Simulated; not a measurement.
# Mg_Hf in HfO2 (P2_1/c), charge +1

How does the lattice of HfO2 (P2_1/c) respond to Mg_Hf at charge +1, and which states lie at the filling edge? The model is a cell of 96 host atoms with 1 Hf taken out and 1 Mg put in.

Main program and level: unnamed code; plane-wave PAW DFT, r2SCAN; relaxation and single points of a defect supercell at fixed charge in a uniform background.

## Step 1: The starting structure

The cell holds 96 atoms: 31 Hf, 64 O and 1 Mg. Cell: a = 10.229 Å, b = 10.363 Å, c = 10.593 Å, α = 90.0°, β = 99.5°, γ = 90.0°. It derives from HfO2 (space group P2_1/c). Nearest the centre at fractional (0.638, 0.521, 0.604): Mg88 at 0.00 Å, O93 at 2.04 Å, O22 at 2.05 Å, O68 at 2.14 Å, O84 at 2.14 Å, O91 at 2.16 Å, O53 at 2.24 Å, O90 at 2.25 Å. The cell carries charge +1.

Screening for the image-charge correction: ε∞ = principal values (4.68, 5.06, 5.10), ε0 = principal values (15.30, 19.46, 21.76), computed on the host (DFPT, PBEsol, on the r2SCAN cell), and a cell off the functional's own equilibrium shifts the ionic part.

The cell's shortest repeat is 10.2 Å.

The total moment is held at 3 μB.

## Step 2: Relaxing the atoms, r2SCAN

Each atom starts 0.05 Å or so off its site in a random direction. Forces are taken at one point at (¼, ¼, ¼). The cell holds 1 electron fewer than the neutral one, with a uniform background that keeps it neutral on the whole. The moment is locked at 3 μB to get this spin state; other moments, where tried, are runs of their own.

qp1_M3.relax/input.yaml reads:

```yaml
crystal:
  lattice:
    - [5.11472524, 0.0, 0.00439096]
    - [0.0, 5.18131434, 0.0]
    - [-0.8752188, 0.0, 5.22383757]
  atoms:
    - { symbol: Hf, position: [0.27617734, 0.45817284, 0.70826142] }
    - { symbol: Hf, position: [0.72382266, 0.95817284, 0.79173858] }
    - { symbol: Hf, position: [0.72382266, 0.54182716, 0.29173858] }
    - { symbol: Hf, position: [0.27617734, 0.04182716, 0.20826142] }
    - { symbol: O, position: [0.44799697, 0.74237157, 0.97842192] }
    - { symbol: O, position: [0.55200303, 0.24237157, 0.52157808] }
    - { symbol: O, position: [0.55200303, 0.25762843, 0.02157808] }
    - { symbol: O, position: [0.44799697, 0.75762843, 0.47842192] }
    - { symbol: O, position: [0.06994267, 0.33347536, 0.34426322] }
    - { symbol: O, position: [0.93005733, 0.83347536, 0.15573678] }
    - { symbol: O, position: [0.93005733, 0.66652464, 0.65573678] }
    - { symbol: O, position: [0.06994267, 0.16652464, 0.84426322] }
  supercell: [2, 2, 2]
  defects: [{ substitution: { at: 87, symbol: Mg } }]
total_charge: 1
basis:
  ecutwfc: 500
  xc_grid: 2
hamiltonian:
  xc: r2scan
  pseudopotentials: { kind: paw, paw: { folder: soft_1 } }
kpoints:
  mp_grid: { grid: [1, 1, 1], shift: [0.25, 0.25, 0.25] }
magnetization:
  spin_polarized: true
  initial_magnetization: 3
  spin_locking: { lock_magnetization: hard }
scf:
  occupations: { method: fixed }
  max_iter: 100
output:
  forces: true
  charged_corrections:
    epsilon: [[5.04, 0.0, 0.14], [0.0, 5.06, 0.0], [0.14, 0.0, 4.74]]
    static_epsilon: [[21.35, 0.0, 1.58], [0.0, 19.46, 0.0], [1.58, 0.0, 15.71]]
relax:
  f_tol: 0.02
  max_steps: 80
  random_displacement: { amplitude: 0.05, seed: 5968 }
checkpoint:
  write: "../qp1_M3.relax.run"
  compress: false
  write_wavefunctions: true
  write_every: 100000
```

Launch:

```bash
$ dft run input.yaml --threads 32 --pin off --max-ram 56524MiB --backend cuda --events-out ev --progress --plain --runs-dir out --max-vram 78GiB
```

The log of the run:

```text
Warning: This run holds its total moment fixed (magnetization.spin_locking.lock_magnetization: hard) and mixes its density by anderson or broyden (scf.mixing.algorithm, typed or taken by auto). Slabs  [...]
Engine: dft, aarch64-unknown-linux-gnu
[...]
Pseudopotential: Hf, paw, valence charge 26, recommended cutoff 500 eV (meta_gga), soft_1/Hf.paw
Pseudopotential: O, paw, valence charge 6, recommended cutoff 500 eV (meta_gga), soft_1/O.paw
Pseudopotential: Mg, paw, valence charge 10, recommended cutoff 500 eV (meta_gga), soft_1/Mg.paw
Functional definition: r2SCAN
[...]
Crystal: 96 atoms, lattice volume = 1107.655 Å³
Basis set: ecut = 500 eV, 28081 PW (Γ), exchange–correlation on 150×160×160 points (8 copies of the dense FFT grid, shifted against one another)
[...]
Functional: x = r2scan, c = r2scan; τ floored in thin density (d = 2e-4 eV/Å³)
SCF iter   1: F=—  HF=-526280.336837 eV  |F-HF|=—  |Δ(HF+E_count)|=         —  Δρ=5.43e-2 (↑4.56e-2 ↓5.43e-2)  dr2=9.93e1  dr2_τ=1.39e0  dr2_m=1.32e0  M=3.000 μB ∫|m|=3.262 μB  β_m=1.20  ethr=3.10e-3  [...]
[...]
spin=Collinear: Resta preconditioning applied to the charge; magnetization (m = ρ↑ − ρ↓) channel mixes plain (no charge-response kernel on spin).
SCF iter   2: F=—  HF=-526268.161967 eV  |F-HF|=—  |Δ(HF+E_count)|=    1.22e1  Δρ=3.26e-2 (↑3.26e-2 ↓3.26e-2)  dr2=4.22e1  dr2_τ=4.75e-1  dr2_m=3.71e-2  M=3.000 μB ∫|m|=3.453 μB  β_m=1.20  ethr=3.10e- [...]
[...]
SCF 1 converged in 22 iterations: F = -526263.338523 eV  dr2 = 1.67e-6
[...]
SCF 11 converged in 10 iterations: F = -526265.722813 eV  dr2 = 4.61e-8
[...]
SCF 21 converged in 11 iterations: F = -526265.745243 eV  dr2 = 4.51e-7
[...]
SCF 23 converged in 4 iterations: F = -526265.746213 eV  dr2 = 3.89e-8
[...]
```

The job ended after 66 s (1 × NVIDIA GB200 with 32 threads of Arm Neoverse V2, shared host; peak memory 4.1 GiB).

The steps of the relaxation (22 of 23):

```tsv
step	energy less that of the first step (eV)	largest force component (eV/Å)
1	0.0000	2.0131
2	-1.5626	1.0246
3	-2.1630	0.6875
4	-2.0649	0.8149
5	-2.3426	0.2753
6	-2.1871	1.1441
7	-2.3732	0.1939
8	-2.3714	0.2542
9	-2.3801	0.1021
10	-2.3834	0.0330
11	-2.3843	0.0308
13	-2.3861	0.0461
14	-2.3878	0.0791
15	-2.3893	0.0684
16	-2.3951	0.0753
17	-2.3996	0.0991
18	-2.4038	0.0589
19	-2.4026	0.1151
20	-2.4065	0.0431
21	-2.4067	0.0479
22	-2.4077	0.0161
23	-2.4077	0.0161
```

Relaxation steps 4, 6, 8, 19 were tried and not accepted.

The atoms that moved most (Å, from the sites as typed, ahead of the random displacement, the mean shift of all atoms taken out):

```tsv
atom	dx	dy	dz	length
O93	-0.107	-0.191	0.045	0.224
O84	-0.084	0.126	0.101	0.182
Mg88	0.093	-0.099	-0.043	0.142
O22	0.091	-0.102	-0.036	0.141
O46	0.034	-0.082	-0.031	0.094
O90	0.031	0.067	0.050	0.089
Hf15	-0.046	-0.065	0.014	0.081
Hf87	-0.043	-0.062	-0.016	0.077
```

The largest force component ends at 0.0161 eV/Å, within the tolerance of 0.02 eV/Å. The energy fell by 2.41 eV, counted from the randomly displaced start.

Neighbours of Mg88 at the end:

```tsv
atom	distance (Å)
O22	2.055
O68	2.124
O93	2.129
O53	2.155
O84	2.164
O91	2.181
O90	2.366
Hf63	3.275
Hf50	3.302
```

## Step 3: Single point on the relaxed structure

The relaxed structure is kept and the sampling changed to a 2×2×2 shifted mesh. This run also reports how far each state near the gap is spread, and the spin density at the nuclei.

The sampling is now a 2×2×2 shifted mesh.

qp1_M3.point/input.yaml reads:

```yaml
crystal:
  checkpoint: "../qp1_M3.relax.run"
  host: checkpoint
total_charge: 1
basis:
  ecutwfc: 500
  xc_grid: 2
hamiltonian:
  xc: r2scan
  pseudopotentials: { kind: paw, paw: { folder: soft_1 } }
kpoints:
  mp_grid: { grid: [2, 2, 2], shift: [0.5, 0.5, 0.5] }
magnetization:
  spin_polarized: true
  initial_magnetization: 3
  spin_locking: { lock_magnetization: hard }
scf:
  occupations: { method: fermi_dirac, width: 0.01 }
  max_iter: 100
output:
  forces: true
  eigenvalues: true
  charged_corrections:
    epsilon: [[5.04, 0.0, 0.14], [0.0, 5.06, 0.0], [0.14, 0.0, 4.74]]
    static_epsilon: [[21.35, 0.0, 1.58], [0.0, 19.46, 0.0], [1.58, 0.0, 15.71]]
    defect_position: [0.638089, 0.520914, 0.604131]
  eigenstates: { localisation: true }
  populations: true
  efg: {}
checkpoint:
  read: "../qp1_M3.relax.run"
  write: "../qp1_M3.point.run"
  compress: false
  write_wavefunctions: false
  write_every: 100000
```

The log of the run:

```text
[...]
crystal.checkpoint: the structure is that of <dir>, a `relax` run, at its step 23: its result, under r2scan at a charge of 1 e; 96 atoms read, 0 with a starting moment; crystal.structure_sha256 for th [...]
Hf: output.efg is read without spin–orbit coupling, which moves field gradients at and beside such atoms by some per cent and up to a factor of two; PAW files take it under magnetization.noncollinear  [...]
[...]
Crystal: 96 atoms, lattice volume = 1107.655 Å³
Basis set: ecut = 500 eV, 28081 PW (Γ), exchange–correlation on 150×160×160 points (8 copies of the dense FFT grid, shifted against one another)
Bands: 722, of which v1, the nominal top of the filled ones, is band 600 counted from 1 (599 counted from 0)
[...]
k-points: 4 of 8 (time reversal used)
[...]
SCF 1 converged in 10 iterations: F = -526265.749644 eV  dr2 = 5.65e-8
[...]
SCF converged after 10 iterations
[...]
--- Löwdin populations: 96 sites ---
[...]
spilling = 0.002708 (of n_electrons = 1199.000000)
[...]
```

Wall time 22 s (1 × NVIDIA GB200 with 32 threads); peak memory 5.2 GiB; 4.6 min of CPU time.

Under r2SCAN at a 2×2×2 shifted mesh the largest force component on this structure is 0.02 eV/Å.

States next to the filling edge at the first k-point, on the run's own zero (eigenstates.tsv). The participation number counts the atoms that a state is spread over, of 96; bands count from 0.

```tsv
spin	band	energy (eV)	occupation	participation	largest share on	share
down	592	11.882	1.00	45.4	O21	0.05
down	593	11.921	1.00	36.3	O21	0.06
down	594	11.952	1.00	36.0	O90	0.10
down	595	11.995	1.00	29.6	O84	0.12
down	596	12.036	1.00	29.7	O84	0.11
down	597	12.148	1.00	21.5	O35	0.08
down	598	12.308	0.00	19.7	O94	0.06
down	599	12.641	0.00	4.5	O22	0.41
down	600	12.959	0.00	4.4	O93	0.41
down	601	17.161	0.00	56.6	Hf4	0.04
down	602	17.206	0.00	57.0	Hf74	0.04
up	595	11.809	1.00	47.2	O84	0.05
up	596	11.854	1.00	21.0	O90	0.16
up	597	11.881	1.00	37.0	O35	0.09
up	598	11.921	1.00	36.3	O84	0.10
up	599	12.050	1.00	25.0	O58	0.05
up	600	12.121	1.00	20.9	O35	0.09
up	601	17.162	0.00	56.4	Hf4	0.04
up	602	17.198	0.00	55.1	Hf74	0.04
up	603	17.281	0.00	61.5	Hf2	0.03
up	604	17.433	0.00	55.1	Hf85	0.04
up	605	17.459	0.00	60.2	Hf13	0.04
```

Under r2SCAN at the first k-point of a 2×2×2 shifted mesh, the highest filled state is spin down, spread over 21 of 96 atoms, and the lowest empty one, 0.16 eV above it, is spin down, spread over 20 of 96 atoms.

The largest moments in the atoms' spheres: O93 0.65, O22 0.62, O84 0.14, O11 0.10, O96 0.09, O59 0.07 μB.

Isotropic hyperfine couplings from the contact spin densities (Fermi contact term with core polarisation, no dipolar part), the largest:

```tsv
atom	isotope	distance from the centre (Å)	contact spin density (e/Å³)	A (MHz)
O93	17O	1.98	0.768	-23.0
O22	17O	2.04	0.678	-20.3
O84	17O	2.12	0.243	-7.3
Hf15	177Hf	3.99	-0.753	-6.7
Hf2	177Hf	3.31	-0.746	-6.7
Hf39	177Hf	3.95	-0.735	-6.6
O11	17O	3.64	0.198	-5.9
Hf85	177Hf	3.42	-0.596	-5.3
O96	17O	3.74	0.165	-5.0
O69	17O	3.95	0.0844	-2.5
```

From the caveats of place-levels on the r2SCAN run of this state at a 2×2×2 shifted mesh, each cut to its opening words:

- charge +1 (3 μB): it parts from the run at its places by a charge that spreads by about 2.5 Å along one vector (1.7 Å or more is wide), by its potential at epsilon [[5.04, 0, [...]
- charge +1 (3 μB): a band-filling correction moves a carrier to the host's band edge, which changes its energy by -0.023 eV
- charge +1 (3 μB): its displacements don't fall off away from the defect: farther atoms stand 0.018 Å off the host's places
- charge +1 (3 μB): flagged: stability check not made

## Step 4: Results

* charge: +1
* total moment: 3.00 μB, locked in the input
* energy gained in the first finished relaxation of this state as set up: 2.41 eV, from the randomly displaced start
* largest displacement from the ideal sites: 0.22 Å
* neighbours of Mg88: O 2.06, O 2.12, O 2.13, O 2.15, O 2.16, O 2.18 Å
* move of Mg88 off its site: 0.14 Å
* highest filled state at the first k-point: spin down, spread over 21 of 96 atoms
* lowest empty state at the first k-point: 0.16 eV above it, spin down, spread over 20 of 96 atoms
* largest moment in an atom's sphere: 0.65 μB on O93; 1 other comes within a tenth of that

In words: At charge +1 the cell relaxes by 2.41 eV from its start (a figure that depends in part on that start) in its first finished relaxation; after the last one (r2SCAN) atoms stand up to 0.22 Å from the ideal sites; at the first k-point the highest filled state is spread over 21 of 96 atoms and the lowest empty one lies 0.16 eV above it. place-levels (r2SCAN) holds charge +1 at 3 μB (lowest) and 1 μB (0.00 eV over the lowest), and puts (+1/0) at -0.06 eV (with band filling) above the valence top, with a gap of 4.60 eV. The energy fell by 2.408 eV from the randomly displaced start; against the sites as typed, O93 ends farthest off, by 0.22 Å, once the mean shift is taken out. Against a neutral run at the same places, place-levels reads the difference in charge as wide (2.52 Å where it is widest against the cell, wide from 1.75 Å); the carrier so read can be that of either run. Under r2SCAN at a 2×2×2 shifted mesh, the place-levels run that reads this state adds a band-filling term of -0.02 eV, which it does where it finds carriers beyond a band edge of the host. Limits: r2SCAN makes the gap too small and tends to spread out bound carriers; spin–orbit coupling, which can matter with heavy atoms, is left out.

[Logs are printed without paths, hosts, clocks, repeated set-up lines and the standing remarks that a program may print on its own settings, such as how far it seeks lower states.]

[Hosts, paths, dates, database ids (printed as entryN), source tags and the programs' standing remarks are cut or masked in the printed files.]

[A defect's name tells the site on which it was built; relaxed atoms can leave that site.]

[For some hosts the program warned that the k-mesh of the response run may be too coarse for force constants and the static dielectric constant; such warnings are not shown here.]
